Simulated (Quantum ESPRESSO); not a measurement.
## How uniaxial strain moves the moments of CrIr3

Aim: follow moments and order energies of CrIr3 with uniaxial strain.

Method: PBE; plane waves with GBRV 1.5 PBE potentials, no spin-orbit coupling, in Quantum ESPRESSO 7.5.

## Step 1: The starting structure

Symmetry: Pm-3m, No. 221, cubic system. The conventional cell has a = 3.814 Å, b = 3.814 Å, c = 3.814 Å, α = 90.00°, β = 90.00°, γ = 90.00°. Cr has 12 Ir at 2.70 Å nearest. Ir has 4 Cr at 2.70 Å and 8 Ir at 2.70 Å nearest. Farther neighbours are not listed.

The cell comes from Materials Project 2023-11-01, a database of computed structures, and need not be the stable phase.

## Step 2: Factor along z 0.94, ferro +

Lengths along Cartesian z scale by the factor. Atoms keep their fractional places. Seeded atoms are those given a starting moment.

pw.in reads:

```
&CONTROL
  calculation = 'scf'
  prefix = 'pwscf'
  outdir = './tmp'
  pseudo_dir = './pseudo'
  disk_io = 'nowf'
  tprnfor = .true.
  tstress = .true.
/
&SYSTEM
  ibrav = 0
  nat = 4
  ntyp = 2
  ecutwfc = 40
  ecutrho = 280
  nbnd = 40
  occupations = 'smearing'
  smearing = 'fd'
  degauss = 0.00734986
  nspin = 2
  starting_magnetization(1) = 0.1786
  starting_magnetization(2) = 0
/
&ELECTRONS
  conv_thr = 8d-09
  electron_maxstep = 150
  mixing_beta = 0.3
  diagonalization = 'paro'
/
ATOMIC_SPECIES
Cr     51.9961 cr_pbe_v1.5.uspp.F.UPF
Ir    192.2170 ir_pbe_v1.2.uspp.F.UPF
CELL_PARAMETERS bohr
   7.2076751128    0.0000000000    0.0000000000
   0.0000000000    7.2076751128    0.0000000000
   0.0000000000    0.0000000000    6.7752146061
ATOMIC_POSITIONS crystal
Cr      0.0000000000    0.0000000000    0.0000000000
Ir      0.0000000000    0.5000000000    0.5000000000
Ir      0.5000000000    0.5000000000    0.0000000000
Ir      0.5000000000    0.0000000000    0.5000000000
K_POINTS automatic
8 8 8 0 0 0
```

Run with:

```
$ OMP_NUM_THREADS=1 mpirun -n 2 pw.x -nk 2 -in pw.in > pw.out
```

The program printed:

```text
Program PWSCF v.7.5 starts

     Message from routine setup:
     using ibrav=0 with symmetry is DISCOURAGED, use correct ibrav instead

     K-points division:     npool     =       2
     Subspace diagonalization in iterative solution of the eigenvalue problem:

     bravais-lattice index     =            0
     lattice parameter (alat)  =       7.2077  a.u.
     unit-cell volume          =     351.9763 (a.u.)^3
     number of atoms/cell      =            4
     number of atomic types    =            2
     number of electrons       =        59.00
     number of Kohn-Sham states=           40
     kinetic-energy cutoff     =      40.0000  Ry
     charge density cutoff     =     280.0000  Ry
     scf convergence threshold =      8.0E-09
     mixing beta               =       0.3000
     number of iterations used =            8  plain     mixing
     Exchange-correlation= SLA  PW   PBE  PBE
                           (   1   4   3   4   0   0   0)

     celldm(1)=   7.207675  celldm(2)=   0.000000  celldm(3)=   0.000000
     celldm(4)=   0.000000  celldm(5)=   0.000000  celldm(6)=   0.000000

     crystal axes: (cart. coord. in units of alat)
               a(1) = (   1.000000   0.000000   0.000000 )
               a(2) = (   0.000000   1.000000   0.000000 )
               a(3) = (   0.000000   0.000000   0.940000 )

     reciprocal axes: (cart. coord. in units 2 pi/alat)
               b(1) = (  1.000000  0.000000  0.000000 )
               b(2) = (  0.000000  1.000000  0.000000 )
               b(3) = (  0.000000  0.000000  1.063830 )

     PseudoPot. # 1 for Cr read from file:
     cr_pbe_v1.5.uspp.F.UPF
     Pseudo is Ultrasoft + core correction, Zval = 14.0

     PseudoPot. # 2 for Ir read from file:
     ir_pbe_v1.2.uspp.F.UPF
     Pseudo is Ultrasoft + core correction, Zval = 15.0

     atomic species   valence    mass     pseudopotential
     Cr               14.00    51.99610     Cr( 1.00)
     Ir               15.00   192.21700     Ir( 1.00)

     Starting magnetic structure
     atomic species   magnetization
     Cr              0.179
     Ir              0.000

     16 Sym. Ops., with inversion, found

   Cartesian axes

     site n.     atom                  positions (alat units)
         1        Cr     tau(   1) = (   0.0000000   0.0000000   0.0000000  )
         2        Ir     tau(   2) = (   0.0000000   0.5000000   0.4700000  )
         3        Ir     tau(   3) = (   0.5000000   0.5000000   0.0000000  )
         4        Ir     tau(   4) = (   0.5000000   0.0000000   0.4700000  )

     number of k points=    75  Fermi-Dirac smearing, width (Ry)=  0.0073
                       cart. coord. in units 2pi/alat
        k(    1) = (   0.0000000   0.0000000   0.0000000), wk =   0.0019531
        k(    2) = (   0.0000000   0.0000000   0.1329787), wk =   0.0039062
        k(    3) = (   0.0000000   0.0000000   0.2659574), wk =   0.0039062
        k(    4) = (   0.0000000   0.0000000   0.3989362), wk =   0.0039062
        k(    5) = (   0.0000000   0.0000000  -0.5319149), wk =   0.0019531
        [... 70 further k-points ...]

     Dense  grid:    27853 G-vectors     FFT dimensions: (  40,  40,  40)

     Smooth grid:    12051 G-vectors     FFT dimensions: (  30,  30,  27)

     Check: negative core charge=   -0.000002
     Generating pointlists ...
     new r_m :   0.2831 (alat units)  2.0403 (a.u.) for type    1
     new r_m :   0.2831 (alat units)  2.0403 (a.u.) for type    2

     Initial potential from superposition of free atoms

     starting charge      56.4999, renormalised to      59.0000

     negative rho (up, down):  5.818E-01 5.817E-01
     Starting wfcs are   46 randomized atomic wfcs

     Self-consistent Calculation

     iteration #  1     ecut=    40.00 Ry     beta= 0.30
     ParO style diagonalization
     ethr =  1.00E-02,  avg # of iterations =  5.4

     negative rho (up, down):  5.195E-01 5.211E-01

     total energy              =    -718.01706667 Ry
     estimated scf accuracy    <      10.23239381 Ry

     total magnetization       =     0.49 Bohr mag/cell
     absolute magnetization    =     1.16 Bohr mag/cell

     iteration #  2     ecut=    40.00 Ry     beta= 0.30
     ParO style diagonalization
     ethr =  1.00E-02,  avg # of iterations =  8.5

     negative rho (up, down):  5.229E-01 5.246E-01

     total energy              =    -720.58816992 Ry
     estimated scf accuracy    <      13.23622780 Ry

     total magnetization       =     0.03 Bohr mag/cell
     absolute magnetization    =     0.14 Bohr mag/cell

     [... further iterations left out ...]

     iteration # 22     ecut=    40.00 Ry     beta= 0.30
     ParO style diagonalization
     ethr =  1.37E-10,  avg # of iterations =  6.0

     negative rho (up, down):  4.763E-01 4.916E-01

     total energy              =    -720.87314570 Ry
     estimated scf accuracy    <       0.00000003 Ry

     total magnetization       =     1.21 Bohr mag/cell
     absolute magnetization    =     2.16 Bohr mag/cell

     iteration # 23     ecut=    40.00 Ry     beta= 0.30
     ParO style diagonalization
     ethr =  5.52E-11,  avg # of iterations =  5.3

     negative rho (up, down):  4.763E-01 4.916E-01

     Magnetic moment per site  (integrated on atomic sphere of radius R)
     atom   1 (R=0.283)  charge= 12.5457  magn=  1.5733
     atom   2 (R=0.283)  charge= 12.5734  magn= -0.1201
     atom   3 (R=0.283)  charge= 12.5917  magn= -0.1649
     atom   4 (R=0.283)  charge= 12.5734  magn= -0.1201

     End of self-consistent calculation

     Number of k-points >= 100: set verbosity='high' to print the bands.

     the Fermi energy is    24.6754 ev

!    total energy              =    -720.87314582 Ry
     estimated scf accuracy    <          7.8E-09 Ry
     smearing contrib. (-TS)   =      -0.00662133 Ry
     internal energy E=F+TS    =    -720.86652449 Ry

     The total energy is F=E-TS. E is the sum of the following terms:
     one-electron contribution =     -69.15908554 Ry
     hartree contribution      =      87.67523851 Ry
     xc contribution           =    -174.05619853 Ry
     ewald contribution        =    -565.32647893 Ry

     total magnetization       =     1.21 Bohr mag/cell
     absolute magnetization    =     2.16 Bohr mag/cell

     convergence has been achieved in  23 iterations

     negative rho (up, down):  4.763E-01 4.916E-01

     Forces acting on atoms (cartesian axes, Ry/au):

     atom    1 type  1   force =     0.00000000    0.00000000    0.00000000
     atom    2 type  2   force =     0.00000000    0.00000000    0.00000000
     atom    3 type  2   force =     0.00000000    0.00000000    0.00000000
     atom    4 type  2   force =     0.00000000    0.00000000    0.00000000

     Total force =     0.000000     Total SCF correction =     0.000000

     Computing stress (Cartesian axis) and pressure

     negative rho (up, down):  4.763E-01 4.916E-01
          total   stress  (Ry/bohr**3)                   (kbar)     P=      244.56
   0.00115878   0.00000000   0.00000000          170.46        0.00        0.00
   0.00000000   0.00115878   0.00000000            0.00      170.46        0.00
   0.00000000   0.00000000   0.00266988            0.00        0.00      392.75

=------------------------------------------------------------------------------=
   JOB DONE.
=------------------------------------------------------------------------------=
```

The job ended after 6.4 min (2 MPI ranks of Arm Neoverse V1, shared host; peak memory 0.37 GiB).

Spin moment in the atom's sphere by atom:

```csv
atom,spin moment in the atom's sphere (μB)
Cr1,1.57
Ir2,-0.12
Ir3,-0.16
Ir4,-0.12
```

Read from the output:

| Quantity | Value |
| --- | --- |
| smearing term TS | 0.09009 eV |
| pressure | 24.46 GPa |
| magnetization | 1.207 μB |
| absolute magnetization | 2.158 μB |
| final state | ferrimagnetic |

## Step 3: Factor along z 0.94, no spin polarisation

Edit pw.in of step 2 so:

```diff
@@ -15,3 +15,3 @@
   ecutrho = 280
-  nbnd = 40
+  nbnd = 39
   occupations = 'smearing'
@@ -19,5 +19,2 @@
   degauss = 0.00734986
-  nspin = 2
-  starting_magnetization(1) = 0.1786
-  starting_magnetization(2) = 0
 /
```

The program printed:

```text
     [... lines left out ...]
Program PWSCF v.7.5 starts
     [... lines left out ...]
     number of atoms/cell      =            4
     [... lines left out ...]
     number of electrons       =        59.00
     number of Kohn-Sham states=           39
     kinetic-energy cutoff     =      40.0000  Ry
     charge density cutoff     =     280.0000  Ry
     scf convergence threshold =      8.0E-09
     [... lines left out ...]
     16 Sym. Ops., with inversion, found
     [... lines left out ...]
     number of k points=    75  Fermi-Dirac smearing, width (Ry)=  0.0073
     [... lines left out ...]
     iteration # 16     ecut=    40.00 Ry     beta= 0.30
     [... lines left out ...]
     the Fermi energy is    24.7381 ev
!    total energy              =    -720.86358394 Ry
     estimated scf accuracy    <          4.4E-09 Ry
     smearing contrib. (-TS)   =      -0.01096562 Ry
     [... lines left out ...]
     convergence has been achieved in  16 iterations
     [... lines left out ...]
     Total force =     0.000000     Total SCF correction =     0.000000
     [... lines left out ...]
          total   stress  (Ry/bohr**3)                   (kbar)     P=      220.88
     [... lines left out ...]
```

It took 2.1 min on 2 MPI ranks; peak memory 0.29 GiB.

Read from the output:

| Quantity | Value |
| --- | --- |
| smearing term TS | 0.1492 eV |
| pressure | 22.09 GPa |
| final state | non-magnetic (no spin polarisation) |

## Step 4: Factor along z 1.06, ferro +

Edit pw.in of step 3 so:

```diff
@@ -15,3 +15,3 @@
   ecutrho = 280
-  nbnd = 39
+  nbnd = 40
   occupations = 'smearing'
@@ -19,2 +19,5 @@
   degauss = 0.00734986
+  nspin = 2
+  starting_magnetization(1) = 0.1786
+  starting_magnetization(2) = 0
 /
@@ -32,3 +35,3 @@
    0.0000000000    7.2076751128    0.0000000000
-   0.0000000000    0.0000000000    6.7752146061
+   0.0000000000    0.0000000000    7.6401356196
 ATOMIC_POSITIONS crystal
```

The program printed:

```text
     [... lines left out ...]
Program PWSCF v.7.5 starts
     [... lines left out ...]
     number of atoms/cell      =            4
     [... lines left out ...]
     number of electrons       =        59.00
     number of Kohn-Sham states=           40
     kinetic-energy cutoff     =      40.0000  Ry
     charge density cutoff     =     280.0000  Ry
     scf convergence threshold =      8.0E-09
     [... lines left out ...]
     16 Sym. Ops., with inversion, found
     [... lines left out ...]
     number of k points=    75  Fermi-Dirac smearing, width (Ry)=  0.0073
     [... lines left out ...]
     iteration # 24     ecut=    40.00 Ry     beta= 0.30
     [... lines left out ...]
     Magnetic moment per site  (integrated on atomic sphere of radius R)
     atom   1 (R=0.292)  charge= 12.5069  magn=  1.9960
     atom   2 (R=0.292)  charge= 12.6905  magn= -0.2523
     atom   3 (R=0.292)  charge= 12.6812  magn= -0.2004
     atom   4 (R=0.292)  charge= 12.6905  magn= -0.2523
     [... lines left out ...]
     the Fermi energy is    21.2152 ev
!    total energy              =    -720.88501114 Ry
     estimated scf accuracy    <          7.6E-09 Ry
     smearing contrib. (-TS)   =      -0.00796581 Ry
     [... lines left out ...]
     total magnetization       =     1.32 Bohr mag/cell
     absolute magnetization    =     2.95 Bohr mag/cell
     convergence has been achieved in  24 iterations
     [... lines left out ...]
     Total force =     0.000000     Total SCF correction =     0.000000
     [... lines left out ...]
          total   stress  (Ry/bohr**3)                   (kbar)     P=     -142.26
     [... lines left out ...]
```

The job ended after 6.9 min (2 MPI ranks; peak memory 0.41 GiB).

Read from the output:

| Quantity | Value |
| --- | --- |
| smearing term TS | 0.1084 eV |
| pressure | -14.23 GPa |
| magnetization | 1.324 μB |
| absolute magnetization | 2.949 μB |
| final state | ferrimagnetic |
| largest moment | 1.996 μB |

## Step 5: The series

The runs not shown differ from these in the moved quantity alone.

Ferrimagnetic means that a moment over 0.15 μB on a transition or rare-earth metal, induced ones included, opposes the net moment. States, by row:

```csv
c axis,ferro +,no spin polarisation
0.94,ferrimagnetic,non-magnetic
0.97,ferrimagnetic,non-magnetic
1,ferrimagnetic,non-magnetic
1.03,ferrimagnetic,non-magnetic
1.06,ferrimagnetic,non-magnetic
```

Largest site moment, ferro + against c axis:

```csv
c axis (factor),"largest site moment, ferro + (μB)"
0.9400,1.57
0.9700,1.67
1.0000,1.77
1.0300,1.88
1.0600,2.00
```

Table of energy less that of the parallel start, no spin polarisation by c axis:

```csv
c axis (factor),"energy less that of the parallel start, no spin polarisation (meV a seeded atom)"
0.9400,130
0.9700,156
1.0000,182
1.0300,213
1.0600,248
```

The energy over the lowest by c axis; values in meV an atom:

```csv
c axis (factor),ferro +,no spin polarisation
0.9400,103,136
0.9700,26.6,65.5
1.0000,0,45.6
1.0300,14.7,68.0
1.0600,62.8,125
```

## Step 6: Summary of results

- moment, parallel start: 1.57 to 2.00 μB
- states met from these starts: ferrimagnetic

In words: The moment of the parallel start goes from 1.57 μB at 0.94 to 2.00 μB at 1.06. The net moment of the cell goes from 1.21 to 1.32 μB. The radius of the spheres follows the nearest distance, so part of the change of the site moments is the spheres'. Only a parallel start was run beside the spinless one, so opposed or spiral orders, which may lie lower, are not probed. Energies are free energies at an electronic temperature of 1160 K, which lowers moments and differences where the moments are itinerant.

[Logs and program files are shortened in this print: banners, set-up blocks, solver, clock and traceback lines can be left out without a mark of their own.]

[Logs are printed without paths, hosts, clocks, repeated set-up lines and the standing remarks that a program may print on its own settings, such as how far it seeks lower states.]

[Hosts, paths, dates, database ids (printed as entryN), source tags and the programs' standing remarks are cut or masked in the printed files.]

[Where a cell is said to come from a database of computed structures, the database is the Materials Project.]
